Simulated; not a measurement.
# HfNCl (layers cut from the bulk crystal): the G0W0 gap against the k mesh

Aim: the G0W0 gap of HfNCl (layers cut from the bulk crystal) on a series of meshes, at fixed bands and cutoff.

Method: G0W0 on PBE, plane waves, PAW; PAW set soft_1.

Most raw output is cut from this account.

## (1) Set-up

The cell holds 6 atoms: 2 Cl, 2 Hf and 2 N. Cell: a = 3.575 Å, b = 3.575 Å, c = 35.700 Å, α = 90.0°, β = 90.0°, γ = 120.0°. It derives from HfNCl. Vacuum lies along c.

The structure was relaxed with PBE-D3(BJ). The runs that relaxed it are not among those shown. Spin-orbit coupling is left out unless a step names it. The Coulomb interaction is cut off across the vacuum.

## (2) The 3×3×1 mesh

Now the one-shot GW correction: screening in the RPA, then the self-energy of the levels asked for. This step takes PAW set soft_1 files.

The input, input.yaml:

```yaml
crystal:
  lattice:
    - [3.5745666342, 0.0, 0.0]
    - [-1.7872833171, 3.0956655128, 0.0]
    - [0.0, 0.0, 35.7]
  atoms:
    - { symbol: Cl, position: [0.6085988833, 0.3914011167, 0.4126051116] }
    - { symbol: Hf, position: [0.9419322167, 0.0580677833, 0.4633982481] }
    - { symbol: "N", position: [0.27526555, 0.72473445, 0.4759285467] }
    - { symbol: "N", position: [0.9419322167, 0.0580677833, 0.5240714533] }
    - { symbol: Hf, position: [0.27526555, 0.72473445, 0.5366017519] }
    - { symbol: Cl, position: [0.6085988833, 0.3914011167, 0.5873948884] }
  periodic: [true, true, false]
kpoints:
  mp_grid: { grid: [3, 3, 1] }
hamiltonian:
  xc: pbe
  pseudopotentials: { kind: paw, paw: { folder: soft_1 } }
scf:
  occupations: { method: fixed }
gw:
  n_empty_bands: 218
  ecut_chi: 39.0
  qp_bands: [v2, c2]
  qp_kpoints: band_edges
  screening: { model: contour_deformation }
```

On the command line:

```
$ dft run input.yaml --threads 4 --pin off --max-ram 17510MiB --backend cpu --events-out ev --progress --plain --runs-dir out
```

It took 13 s on 4 threads of Arm Neoverse V2, shared host; peak memory 1.2 GiB; 49 s of CPU time.

Numbers from this step:

```yaml
bands_summed: 256
plane_waves_in_the_screening_matrix: 211
q_points_in_the_mesh: 9
g0w0_gap_on_the_mesh: 3.626 eV
k_of_the_valence_top: 0, 0, 0
k_of_the_conduction_bottom: 0.3333, 0.3333, 0
starting_gap_on_the_mesh: 2.381 eV
z_at_the_valence_top: 0.7820
z_at_the_conduction_bottom: 0.8062
least_direct_g0w0_gap_on_the_computed_points: 3.763 eV
```

The gap on the mesh goes from 2.38 eV to 3.63 eV, a correction of +1.25 eV. Between the two edge states, bare exchange in place of the xc potential would open the gap by 7.62 eV, and correlation takes back 6.38 eV.

## (3) The 6×6×1 mesh

Only the mesh changes. It samples the long-range screening, which converges on its own terms.

input.yaml, as its differences from that of step 2:

```diff
@@ -14,3 +14,3 @@
 kpoints:
-  mp_grid: { grid: [3, 3, 1] }
+  mp_grid: { grid: [6, 6, 1] }
 hamiltonian:
```

The job ended after 62 s (4 threads; peak memory 1.7 GiB).

Numbers from this step:

```yaml
bands_summed: 256
plane_waves_in_the_screening_matrix: 211
q_points_in_the_mesh: 36
g0w0_gap_on_the_mesh: 3.748 eV
k_of_the_valence_top: 0, 0, 0
k_of_the_conduction_bottom: 0.3333, 0.3333, 0
starting_gap_on_the_mesh: 2.371 eV
z_at_the_valence_top: 0.7845
z_at_the_conduction_bottom: 0.8100
least_direct_g0w0_gap_on_the_computed_points: 3.829 eV
```

Against the run with 3×3×1 mesh, 218 empty bands, screening to 39 eV, PAW set soft_1 files, the gap moves by +0.12 eV.

## (4) The 9×9×1 mesh

input.yaml, as its differences from that of step 3:

```diff
@@ -14,3 +14,3 @@
 kpoints:
-  mp_grid: { grid: [6, 6, 1] }
+  mp_grid: { grid: [9, 9, 1] }
 hamiltonian:
```

Elapsed: 4.5 min, on 4 threads; peak memory 1.7 GiB; 17 min of CPU time.

Numbers from this step:

| Property | Result |
| --- | --- |
| bands summed | 256 |
| plane waves in the screening matrix | 211 |
| G0W0 gap on the mesh | 3.761 eV |
| k of the valence top | 0, 0, 0 |
| k of the conduction bottom | 0.3333, 0.3333, 0 |
| starting gap on the mesh | 2.371 eV |
| least direct G0W0 gap on the computed points | 3.837 eV |

Against the run with 6×6×1 mesh, 218 empty bands, screening to 39 eV, PAW set soft_1 files, the gap moves by +0.013 eV.

## (5) The meshes together

Times are wall times on 4 threads of Arm Neoverse V2, shared host, good to a factor of about two.

```tsv
mesh	points	irreducible	start (eV)	G0W0 (eV)	shift (eV)	mean of 1 + 4πα/V (set by the cell height)	time
3×3×1	9	3	2.381	3.626	+1.245	1.85	13 s
6×6×1	36	7	2.371	3.748	+1.377	1.85	62 s
9×9×1	81	12	2.371	3.761	+1.390	1.85	4.5 min
```

## (6) Outcome

| Property | Result |
| --- | --- |
| 3×3×1 | 3.626 eV (shift +1.245) |
| 6×6×1 | 3.748 eV (shift +1.377) |
| 9×9×1 | 3.761 eV (shift +1.390) |
| settings | PBE start, 218 empty bands, 39 eV |

**Reading.** The shift is +1.25 eV on 3×3×1 and +1.39 eV on 9×9×1; the last step moves it by +0.013 eV. The mean of 1 + 4πα/V (set by the cell height) ranges from 1.85 to 1.85 and ends at 1.85. From 9 to 81 points the time grows 21-fold. Bands and cutoff are modest here, so the values stand off the basis limit. Mesh or cutoff lie under what a gap needs, so these runs test behaviour and cost; their gaps are not to be quoted. The mesh in the plane is coarse for a sheet; gap and any exciton binding can still move on denser ones. The many-body steps are scalar-relativistic: spin-orbit coupling is not in them.

[Paths, hosts, dates, memory and timing lines, banners, echoed tables and standing remarks are left out of the program output.]

[Logs are printed without paths, hosts, clocks, repeated set-up lines and the standing remarks that a program may print on its own settings, such as how far it seeks lower states.]

[Runs of the session that timed out or met a known fault of the program may be left out.]

[Cells called generated may have been cut or substituted from an entry of the Crystallography Open Database or the Materials Project.]

[Hosts, paths, dates, database ids (printed as entryN), source tags and the programs' standing remarks are cut or masked in the printed files.]
